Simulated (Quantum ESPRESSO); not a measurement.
# Calculated records

```json
{"subject": "AlN (F-43m): zone-centre phonons", "lattice_ang": [[-2.2033, 0.0, 2.2033], [0.0, 2.2033, 2.2033], [-2.2033, 2.2033, 0.0]], "atoms": [["Al", 0.0, 0.0, 0.0], ["N", 0.75, 0.75, 0.75]], "method": "DFT PBE, scalar-relativistic, plane waves, GBRV ultrasoft pseudopotentials", "program": "Quantum ESPRESSO 7.5", "settings_of_one_run": "cutoff 55 Ry, 8×8×8 k-mesh, fixed occupations, response threshold 1.00e-18, field response on, q point (0, 0, 0)", "notes": "These are harmonic frequencies at zero temperature: anharmonic shifts and linewidths and thermal expansion are left out. The structure comes from a database and need not be the phase that is stable at ambient conditions.", "results": {"space_group_after_relaxation": "F-43m", "volume_per_atom": "10.7 Å³", "gap_on_the_k_mesh": "3.30 eV", "highest_optical_zone_centre_mode_no_lo_to_term": "635.6 cm⁻¹", "highest_mode_moved_by_the_lo_to_term": "868.6 cm⁻¹", "mean_high_frequency_dielectric_constant": "4.65", "largest_born_charge_in_size_third_of_the_trace": "2.56 e", "mean_static_dielectric_constant": "8.68", "imaginary_optical_modes_at_the_zone_centre_no_q_mesh_in_this_session": "none"}}
```

Wall times in the study that this comes from, which may hold more runs than are used here (PBE, AlN, 2 atoms, k-mesh 8×8×8), on shared hosts:

| program | run | cutoff | hardware | runs | wall time |
| --- | --- | --- | --- | --- | --- |
| Quantum ESPRESSO's pw.x | SCF | 55 Ry | 4 MPI ranks of Arm Neoverse V1 | 3 | 2.4 to 5.4 s each |
| Quantum ESPRESSO's pw.x | cell relaxation | 66 Ry | 4 MPI ranks of Arm Neoverse V1 | 1 | 10 s |
| Quantum ESPRESSO's ph.x | phonons by linear response | 55 Ry | 4 MPI ranks of Arm Neoverse V1 | 1 | 20 s |
| Quantum ESPRESSO's dynmat.x | zone-centre modes, IR and Raman | 55 Ry | 1 thread of Arm Neoverse V1 | 2 | 0.45 to 0.46 s each |

Each time is that of one step. Some steps read the files of earlier runs, which need not all be listed here.

[Host names and launcher messages were left out of these logs when they were recorded.]

[Logs are printed without paths, hosts, clocks, repeated set-up lines and the standing remarks that a program may print on its own settings, such as how far it seeks lower states.]

[Hosts, paths, dates, database ids (printed as entryN), source tags and the programs' standing remarks are cut or masked in the printed files.]
